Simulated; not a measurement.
**ZnS (F-43m): Ga_Zn, q = +1**

How does the lattice of ZnS (F-43m) respond to Ga_Zn at charge +1, and which states lie at the filling edge? The model is a cell of 54 host atoms with 1 Zn taken out and 1 Ga put in.

Calculated with an electronic-structure code; plane-wave PAW DFT, r2SCAN; relaxation and single points of a defect supercell at fixed charge in a uniform background.

**1. The structure**

The cell holds 54 atoms: 26 Zn, 27 S and 1 Ga. Cell: a = 11.435 Å, b = 11.435 Å, c = 11.435 Å, α = 60.0°, β = 60.0°, γ = 60.0°. It derives from ZnS (space group F-43m). Nearest the centre at fractional (0.667, 0.333, 0.667): Ga47 at 0.00 Å, S22 at 2.33 Å, S40 at 2.33 Å, S24 at 2.33 Å, S28 at 2.33 Å, Zn11 at 3.81 Å, Zn51 at 3.81 Å, Zn43 at 3.81 Å. The cell carries charge +1.

Coordinates:

```xyz
54
Lattice="0.0000 8.0855 8.0855 8.0855 0.0000 8.0855 8.0855 8.0855 0.0000" Properties=species:S:1:pos:R:3 pbc="T T T"
Zn    0.0000    0.0000    0.0000
S     4.0427    4.0427    4.0427
Zn    2.6952    2.6952    0.0000
S     6.7379    6.7379    4.0427
Zn    5.3903    5.3903    0.0000
S     9.4331    9.4331    4.0427
Zn    2.6952    0.0000    2.6952
S     6.7379    4.0427    6.7379
Zn    5.3903    2.6952    2.6952
S     9.4331    6.7379    6.7379
Zn    8.0855    5.3903    2.6952
S    12.1282    9.4331    6.7379
Zn    5.3903    0.0000    5.3903
S     9.4331    4.0427    9.4331
Zn    8.0855    2.6952    5.3903
S    12.1282    6.7379    9.4331
Zn   10.7806    5.3903    5.3903
S    14.8234    9.4331    9.4331
Zn    0.0000    2.6952    2.6952
S     4.0427    6.7379    6.7379
Zn    2.6952    5.3903    2.6952
S     6.7379    9.4331    6.7379
Zn    5.3903    8.0855    2.6952
S     9.4331   12.1282    6.7379
Zn    2.6952    2.6952    5.3903
S     6.7379    6.7379    9.4331
Zn    5.3903    5.3903    5.3903
S     9.4331    9.4331    9.4331
Zn    8.0855    8.0855    5.3903
S    12.1282   12.1282    9.4331
Zn    5.3903    2.6952    8.0855
S     9.4331    6.7379   12.1282
Zn    8.0855    5.3903    8.0855
S    12.1282    9.4331   12.1282
Zn   10.7806    8.0855    8.0855
S    14.8234   12.1282   12.1282
Zn    0.0000    5.3903    5.3903
S     4.0427    9.4331    9.4331
Zn    2.6952    8.0855    5.3903
S     6.7379   12.1282    9.4331
Zn    5.3903   10.7806    5.3903
S     9.4331   14.8234    9.4331
Zn    2.6952    5.3903    8.0855
S     6.7379    9.4331   12.1282
Zn    5.3903    8.0855    8.0855
S     9.4331   12.1282   12.1282
Ga    8.0855   10.7806    8.0855
S    12.1282   14.8234   12.1282
Zn    5.3903    5.3903   10.7806
S     9.4331    9.4331   14.8234
Zn    8.0855    8.0855   10.7806
S    12.1282   12.1282   14.8234
Zn   10.7806   10.7806   10.7806
S    14.8234   14.8234   14.8234
```

The host's dielectric constants go in as inputs: 6.09 for the electrons alone, 9.21 with the ions, computed on the host (DFPT, PBEsol, on the r2SCAN cell), and a cell off the functional's own equilibrium shifts the ionic part.

The cell's shortest repeat is 11.4 Å.

**2. Relaxation, r2SCAN**

Each atom starts 0.05 Å or so off its site in a random direction: a symmetric start keeps its symmetry, and would miss off-centre moves and Jahn–Teller distortions. Forces are taken at one point at (¼, ¼, ¼). The cell holds 1 electron fewer than the neutral one, with a uniform background that keeps it neutral on the whole.

Input file qp1.relax/input.yaml:

```yaml
crystal:
  lattice:
    - [0.0, 2.69516123, 2.69516123]
    - [2.69516123, 0.0, 2.69516123]
    - [2.69516123, 2.69516123, 0.0]
  atoms:
    - { symbol: Zn, position: [0.0, 0.0, 0.0] }
    - { symbol: S, position: [0.75, 0.75, 0.75] }
  supercell: [3, 3, 3]
  defects: [{ substitution: { at: 46, symbol: Ga } }]
total_charge: 1
basis:
  ecutwfc: 500
  xc_grid: 2
hamiltonian:
  xc: r2scan
  pseudopotentials: { kind: paw, paw: { folder: soft_1 } }
kpoints:
  mp_grid: { grid: [1, 1, 1], shift: [0.25, 0.25, 0.25] }
scf:
  occupations: { method: fixed }
  max_iter: 100
output:
  forces: true
  charged_corrections: { epsilon: 6.09, static_epsilon: 9.21 }
relax:
  f_tol: 0.02
  max_steps: 80
  random_displacement: { amplitude: 0.05, seed: 8452 }
checkpoint:
  write: "../qp1.relax.run"
  compress: false
  write_wavefunctions: true
  write_every: 100000
```

Started as:

```
$ dft run input.yaml --threads 4 --pin off --max-ram 15073MiB --backend cpu --events-out ev --progress --plain --runs-dir out
```

Numbers of over 12 decimals in the logs are rounded to 6 here.

The program printed:

```text
[... repeated set-up lines and file paths are left out, and long positions are rounded to six places ...]
Engine: dft, aarch64-unknown-linux-gnu
Pseudopotentials: kind: paw
Pseudopotential: Zn, paw, valence charge 12, recommended cutoff 500 eV (meta_gga), soft_1/Zn.paw
Pseudopotential: S, paw, valence charge 6, recommended cutoff 500 eV (meta_gga), soft_1/S.paw
Pseudopotential: Ga, paw, valence charge 13, recommended cutoff 500 eV (meta_gga), soft_1/Ga.paw
Functional definition: r2SCAN
  parameter k0 = 0.174
  parameter k1 = 0.065
  parameter a1 = 4.9479
  exchange = r2scan_x(k0 = k0, k1 = k1, a1 = a1)
  correlation = r2scan_c
Crystal: 54 atoms, lattice volume = 1057.178 Å³
Basis set: ecut = 500 eV, 26813 PW (Γ), exchange–correlation on 180×180×180 points (8 copies of the dense FFT grid, shifted against one another)
Bands: 297, of which v1, the nominal top of the filled ones, is band 243 counted from 1 (242 counted from 0)
Symmetry: 1 space group operations
k-points: 1
Non-local potential: Zn, projectors of the file, l = 0: 2, l = 1: 2, l = 2: 3, l = 3: 1
Non-local potential: S, projectors of the file, l = 0: 2, l = 1: 2, l = 2: 1
Non-local potential: Ga, projectors of the file, l = 0: 2, l = 1: 2, l = 2: 3, l = 3: 1
PAW form: soft (Blöchl's): semilocal exchange-correlation on the pseudo side does not see the compensation charge
PAW frozen core: Zn, regenerated for the run's functional (the file was generated under x = pbe(κ = 0.804, μ = 0.219515), c = pbe(β = 0.066725))
PAW frozen core: S, regenerated for the run's functional (the file was generated under x = pbe(κ = 0.804, μ = 0.219515), c = pbe(β = 0.066725))
PAW frozen core: Ga, regenerated for the run's functional (the file was generated under x = pbe(κ = 0.804, μ = 0.219515), c = pbe(β = 0.066725))
PAW one-centre angular grid: Zn, 590 points (default); XC on 160 Gauss nodes
PAW one-centre angular grid: S, 302 points (default); XC on 160 Gauss nodes
PAW one-centre angular grid: Ga, 590 points (default); XC on 160 Gauss nodes
Initial density: superposition of atomic densities (chi_scale 0.1, normalization cell, long waves kept (reshape's long-wave potential 0.06 eV rms))
Initial wavefunctions: pseudopotential atomic-orbital guess
Functional: x = r2scan, c = r2scan; τ floored in thin density (d = 2e-4 eV/Å³)
SCF iter   1: F=—  HF=-114774.507749 eV  |F-HF|=—  |Δ(HF+E_count)|=         —  Δρ=6.22e-2  dr2=2.25e1  dr2_τ=4.06e-1  ethr=3.10e-3  ⟨swp⟩=5.0  Hψ=1078  notcnv=0  defer=51
preconditioner: auto → Resta (q_TF=auto, 2.397 Å⁻¹)  ε∞=5.3  [insulator: Δε(μ)=3.104 eV  Ē_g=12.183 eV  n_scr=258 (ndim 8)  ℏωp=25.2 eV  f_vac=0.000  ε∞_Penn≈5.3]
SCF iter   2: F=—  HF=-114771.008603 eV  |F-HF|=—  |Δ(HF+E_count)|=    3.50e0  Δρ=1.95e-2  dr2=3.48e0  dr2_τ=5.31e-2  ethr=3.10e-3  ⟨swp⟩=2.0  Hψ=541  notcnv=0  defer=50
SCF iter   3: F=—  HF=-114770.963397 eV  |F-HF|=—  |Δ(HF+E_count)|=   4.52e-2  Δρ=1.38e-2  dr2=1.49e0  dr2_τ=1.36e-2  ethr=7.16e-4  ⟨swp⟩=2.0  Hψ=537  notcnv=0  defer=52
SCF iter   4: F=—  HF=-114770.924984 eV  |F-HF|=—  |Δ(HF+E_count)|=   3.84e-2  Δρ=4.47e-3  dr2=1.36e-1  dr2_τ=1.39e-3  ethr=3.07e-4  ⟨swp⟩=3.0  Hψ=463  notcnv=0  defer=52
SCF iter   5: F=—  HF=-114770.958425 eV  |F-HF|=—  |Δ(HF+E_count)|=   3.34e-2  Δρ=1.48e-3  dr2=1.28e-2  dr2_τ=4.02e-4  ethr=2.79e-5  ⟨swp⟩=2.0  Hψ=569  notcnv=0  defer=52
SCF iter   6: F=—  HF=-114770.954719 eV  |F-HF|=—  |Δ(HF+E_count)|=   3.71e-3  Δρ=7.04e-4  dr2=2.82e-3  dr2_τ=3.97e-5  ethr=2.64e-6  ⟨swp⟩=2.0  Hψ=494  notcnv=0  defer=52
SCF iter   7: F=—  HF=-114770.956250 eV  |F-HF|=—  |Δ(HF+E_count)|=   1.53e-3  Δρ=2.33e-4  dr2=4.78e-4  dr2_τ=7.46e-6  ethr=5.81e-7  ⟨swp⟩=2.0  Hψ=430  notcnv=0  defer=52
SCF iter   8: F=—  HF=-114770.956481 eV  |F-HF|=—  |Δ(HF+E_count)|=   2.31e-4  Δρ=1.81e-4  dr2=1.73e-4  dr2_τ=1.87e-6  ethr=9.84e-8  ⟨swp⟩=2.0  Hψ=492  notcnv=0  defer=52
SCF iter   9: F=—  HF=-114770.956376 eV  |F-HF|=—  |Δ(HF+E_count)|=   1.05e-4  Δρ=4.26e-5  dr2=1.11e-5  dr2_τ=1.39e-7  ethr=3.56e-8  ⟨swp⟩=2.0  Hψ=492  notcnv=0  defer=52
SCF iter  10: F=-114770.956386 eV  HF=-114770.956386 eV  |F-HF|=2.02e-9  |Δ(HF+E_count)|=   1.07e-5  Δρ=5.93e-6  dr2=5.13e-7  dr2_τ=2.39e-8  ethr=2.06e-9  ⟨swp⟩=4.0  Hψ=1025  notcnv=0
SCF 1 converged in 10 iterations: F = -114770.956386 eV  dr2 = 5.13e-7
  greatest PAW one-centre occupation: 0.994 electrons in one spin orbital (limit 2), on the Ga atom at site 46 (counted from 0), in its partial waves of l = 2
relax step   1: F+E_penalty+E_count = -114770.95638639 eV  Δ(F+E_penalty+E_count) = +0.000e0 eV  max|allowed force component| = 9.330e-1 eV/Å  Δτ_max = 0.0000 Å  (10 SCF iters, dr2 threshold 1.00e-5 eV, accepted)
[... the SCF cycles and remarks between the steps are left out from here to the last step ...]
relax step   2: F+E_penalty+E_count = -114771.52319058 eV  Δ(F+E_penalty+E_count) = -5.668e-1 eV  max|allowed force component| = 4.479e-1 eV/Å  Δτ_max = 0.0534 Å  (6 SCF iters, dr2 threshold 5.44e-5 eV, accepted)
relax step   3: F+E_penalty+E_count = -114771.71924321 eV  Δ(F+E_penalty+E_count) = -1.961e-1 eV  max|allowed force component| = 4.318e-2 eV/Å  Δτ_max = 0.0707 Å  (6 SCF iters, dr2 threshold 1.25e-5 eV, accepted)
SCF iter   1: F=—  HF=-114771.716726 eV  |F-HF|=—  |Δ(HF+E_count)|=         —  Δρ=4.68e-4  dr2=1.19e-3  dr2_τ=4.07e-3  ethr=4.94e-6  ⟨swp⟩=5.0  Hψ=681  notcnv=0  defer=52
SCF iter   2: F=—  HF=-114771.720343 eV  |F-HF|=—  |Δ(HF+E_count)|=   3.62e-3  Δρ=2.48e-4  dr2=2.45e-4  dr2_τ=7.02e-6  ethr=2.45e-7  ⟨swp⟩=2.0  Hψ=569  notcnv=0  defer=52
SCF iter   3: F=—  HF=-114771.720396 eV  |F-HF|=—  |Δ(HF+E_count)|=   5.30e-5  Δρ=7.33e-5  dr2=3.00e-5  dr2_τ=9.54e-7  ethr=5.03e-8  ⟨swp⟩=2.0  Hψ=436  notcnv=0  defer=52
SCF iter   4: F=—  HF=-114771.721050 eV  |F-HF|=—  |Δ(HF+E_count)|=   6.54e-4  Δρ=3.32e-5  dr2=7.07e-6  dr2_τ=9.47e-8  ethr=6.18e-9  ⟨swp⟩=2.0  Hψ=492  notcnv=0  defer=48
SCF iter   5: F=—  HF=-114771.721047 eV  |F-HF|=—  |Δ(HF+E_count)|=   3.01e-6  Δρ=9.18e-6  dr2=1.14e-6  dr2_τ=1.82e-8  ethr=1.46e-9  ⟨swp⟩=2.0  Hψ=492  notcnv=0  defer=48
SCF iter   6: F=—  HF=-114771.721047 eV  |F-HF|=—  |Δ(HF+E_count)|=   2.52e-7  Δρ=3.16e-6  dr2=1.21e-7  dr2_τ=1.63e-9  ethr=2.34e-10  ⟨swp⟩=2.0  Hψ=492  notcnv=0  defer=48
SCF iter   7: F=-114771.721047 eV  HF=-114771.721047 eV  |F-HF|=7.00e-9  |Δ(HF+E_count)|=   6.56e-9  Δρ=1.63e-6  dr2=2.65e-8  dr2_τ=3.04e-10  ethr=2.06e-11  ⟨swp⟩=5.0  Hψ=1217  notcnv=0
SCF 4 converged in 7 iterations: F = -114771.721047 eV  dr2 = 2.65e-8
relax step   4: F+E_penalty+E_count = -114771.72104717 eV  Δ(F+E_penalty+E_count) = -1.804e-3 eV  max|allowed force component| = 1.354e-2 eV/Å  Δτ_max = 0.0068 Å  (7 SCF iters, accepted)
NSCF: frozen V_eff on 1 k-points
the band table was solved once a step of the walk had ended and its energy, with any forces and stress, was formed, with the checks that follow a solve (1323 applications of the Hamiltonian). They found nothing against the state; [...]
iter 1 solved again at ethr=5.48e-12 eV; its pass at ethr=3.10e-3 eV (dr2=2.66e-8 eV) is discarded
SCF iter   1: F=—  HF=-114771.721047 eV  |F-HF|=—  |Δ(HF+E_count)|=         —  Δρ=1.63e-6  dr2=2.65e-8  dr2_τ=3.04e-10  ethr=5.48e-12  ⟨swp⟩=2.0  Hψ=1068  notcnv=0
SCF iter   2: F=-114771.721047 eV  HF=-114771.721047 eV  |F-HF|=1.02e-9  |Δ(HF+E_count)|=  9.90e-10  Δρ=8.03e-7  dr2=9.61e-9  dr2_τ=9.23e-11  ethr=5.45e-12  ⟨swp⟩=4.0  Hψ=820  notcnv=0
SCF 5 converged in 2 iterations: F = -114771.721047 eV  dr2 = 9.61e-9
NSCF: frozen V_eff on 1 k-points
the band table was solved once a step of the walk had ended and its energy, with any forces and stress, was formed, with the checks that follow a solve (914 applications of the Hamiltonian). They found nothing against the state; [...]
SCF converged after 2 iterations
Free energy (F): -114771.721047 eV
Harris-Foulkes:  -114771.721047 eV  (|F-HF|=1.02e-9)
Internal energy: -114771.721047 eV  (E = F + TS)
E sigma→0 (E₀):  -114771.721047 eV
Fermi energy:    5.577818 eV
--- Per-component energies (eV) ---
  E_band       = -109.841452
  E_kinetic    = 6760.849021
  E_local      = -60727.684963  (includes V_loc(G=0)·N_el)
  E_nonlocal   = 22323.185169
  E_hartree    = 23590.978941
  E_xc         = -4135.601093
  E_vxc        = -3786.369097  (∫ρ·V_xc dr)
  E_paw        = -68494.310012  (= ΣΔE_a)
  E_vpaw       = -12045.162167  (= ΣTr[D̂ρ^β])
  E_aug_tail   = 0.001828  (compensation charges beyond the density's cutoff)
  E_vtau       = 183.380572  (kinetic-family band-sum trace: ∫τ·v_τ [+ j·A + Jᵃ·Aᵃ] dr)
  E_ewald      = -34080.775132
  E_core_change = -8.364805  (= ΣΔE_core)
  E_smearing   = -0.000000  (= −TS)
  E_closure    = 0.000000  (closes the sum)
  E_deformation_potential = 11.978897  (in the stress; not in F)
  Σ components = -114771.721047   (vs F -114771.721047, Δ=0.00e0)
--- Forces (eV/Å), atoms counted from 1 ---
  atom   1  Zn    -0.01096734     0.00159659     0.00180160
  atom   2  S      0.00312237    -0.00535224    -0.00372564
  [... 8 atoms left out ...]
  atom  11  Zn    -0.00709898    -0.00003942    -0.00159476
  [... 10 atoms left out ...]
  atom  22  S      0.01356479     0.00501730     0.00588539
  [... 1 atom left out ...]
  atom  24  S      0.00654503    -0.00922690    -0.00574705
  atom  25  Zn    -0.00782084     0.01138823    -0.00226976
  [... 2 atoms left out ...]
  atom  28  S      0.00547504    -0.00835354    -0.00264859
  [... 6 atoms left out ...]
  atom  35  Zn    -0.00506070     0.00672169    -0.00718097
  [... 4 atoms left out ...]
  atom  40  S     -0.00615129     0.00362066     0.00478726
  [... 2 atoms left out ...]
  atom  43  Zn    -0.00419248     0.00285735     0.00030488
  [... 3 atoms left out ...]
  atom  47  Ga    -0.00564786    -0.01021045    -0.00867549
  [... 5 atoms left out ...]
  atom  53  Zn    -0.00299690     0.00747148     0.00120943
  [... 1 atom left out ...]
  max |Σ_I F_I| component: 1.34e-3 eV/Å
--- Charged-cell corrections in eV (Makov–Payne, q = +1.000 e, ε = 9.210) ---
  F (periodic)     = -114771.721047  (uncorrected; the corrections below are reported, never added to it)
  E_corr1          = +0.221642  (monopole, q²α_M/2εL)
  F Makov-Payne    = -114771.499405  (F + E_corr1; no measured alignment; for a localised charge, not one spread in a band: unchecked)
  no potential alignment in this run, which stands beside a crystal: run the host's input off dft write-host-input, and read the two finished runs by dft place-levels (neither reads a slab, a wire or a sheet, whose cell leaves a vacuum)
--- Band table (eV) ---
  k-point 0: bands = ["-9.6366", "-9.6339", "-9.6336", "-9.4221", [... 289 left out ...] "12.7031", "12.8856", "12.9129", "12.9164"]
--- Relaxed structure (4 steps of the walk, 4 accepted, 0 SCFs on fresh bases) ---
  F+E_penalty+E_count = -114771.72104717 eV   max|allowed force component| = 1.354e-2 eV/Å
  atoms:
    - { symbol: Zn, position: [0.001198, -0.001103, 0.000726] }
    - { symbol: S, position: [0.251174, 0.249463, 0.250054] }
    [... 8 atoms left out ...]
    - { symbol: Zn, position: [0.001039, 0.334954, 0.668575] }
    [... 10 atoms left out ...]
    - { symbol: S, position: [0.585473, 0.250837, 0.584590] }
    [... 1 atom left out ...]
    - { symbol: S, position: [0.585686, 0.251211, 0.912887] }
    - { symbol: Zn, position: [0.328981, 0.335262, 0.000125] }
    [... 2 atoms left out ...]
    - { symbol: S, position: [0.585679, 0.579163, 0.584775] }
    [... 6 atoms left out ...]
    - { symbol: Zn, position: [0.329102, 0.666950, 0.668411] }
    [... 4 atoms left out ...]
    - { symbol: S, position: [0.913683, 0.251254, 0.584801] }
    [... 2 atoms left out ...]
    - { symbol: Zn, position: [0.669316, 0.334937, 0.000252] }
    [... 3 atoms left out ...]
    - { symbol: Ga, position: [0.667449, 0.332863, 0.666591] }
    [... 5 atoms left out ...]
    - { symbol: Zn, position: [0.669143, 0.666660, 0.668461] }
    [... 1 atom left out ...]
```

The job ended after 2 min (4 threads of Arm Neoverse V2, shared host; peak memory 2.9 GiB).

The steps of the relaxation:

| step | energy less that of the first step (eV) | largest force component (eV/Å) |
| --- | --- | --- |
| 1 | 0.0000 | 0.9330 |
| 2 | -0.5668 | 0.4479 |
| 3 | -0.7629 | 0.0432 |
| 4 | -0.7647 | 0.0135 |

The atoms that moved most (Å, from the sites as typed, ahead of the random displacement, the mean shift of all atoms taken out):

| atom | dx | dy | dz | length |
| --- | --- | --- | --- | --- |
| Zn25 | 0.020 | -0.039 | -0.022 | 0.049 |
| Zn35 | 0.020 | -0.025 | -0.035 | 0.047 |
| Zn9 | -0.023 | -0.036 | 0.021 | 0.047 |
| Zn51 | -0.037 | -0.023 | 0.019 | 0.047 |
| Zn5 | -0.022 | 0.017 | -0.038 | 0.047 |
| Zn41 | -0.023 | 0.030 | -0.027 | 0.046 |
| Zn29 | 0.030 | -0.025 | -0.023 | 0.046 |
| Zn37 | -0.034 | 0.019 | -0.023 | 0.045 |

The largest force component ends at 0.0135 eV/Å, within the tolerance of 0.02 eV/Å. The energy fell by 0.76 eV, counted from the randomly displaced start.

Neighbours of Ga47 at the end:

| atom | distance (Å) |
| --- | --- |
| S22 | 2.297 |
| S40 | 2.299 |
| S24 | 2.300 |
| S28 | 2.300 |
| Zn53 | 3.837 |
| Zn11 | 3.838 |
| Zn43 | 3.838 |
| Zn5 | 3.838 |
| Zn37 | 3.840 |
| Zn51 | 3.842 |
| Zn25 | 3.842 |
| Zn9 | 3.842 |
| Zn35 | 3.845 |
| Zn45 | 3.846 |
| Zn41 | 3.846 |
| Zn29 | 3.846 |

[end of part 1 of 2]

[Logs are printed without paths, hosts, clocks, repeated set-up lines and the standing remarks that a program may print on its own settings, such as how far it seeks lower states.]

[Hosts, paths, dates, database ids (printed as entryN), source tags and the programs' standing remarks are cut or masked in the printed files.]

[A defect's name tells the site on which it was built; relaxed atoms can leave that site.]

[For some hosts the program warned that the k-mesh of the response run may be too coarse for force constants and the static dielectric constant; such warnings are not shown here.]
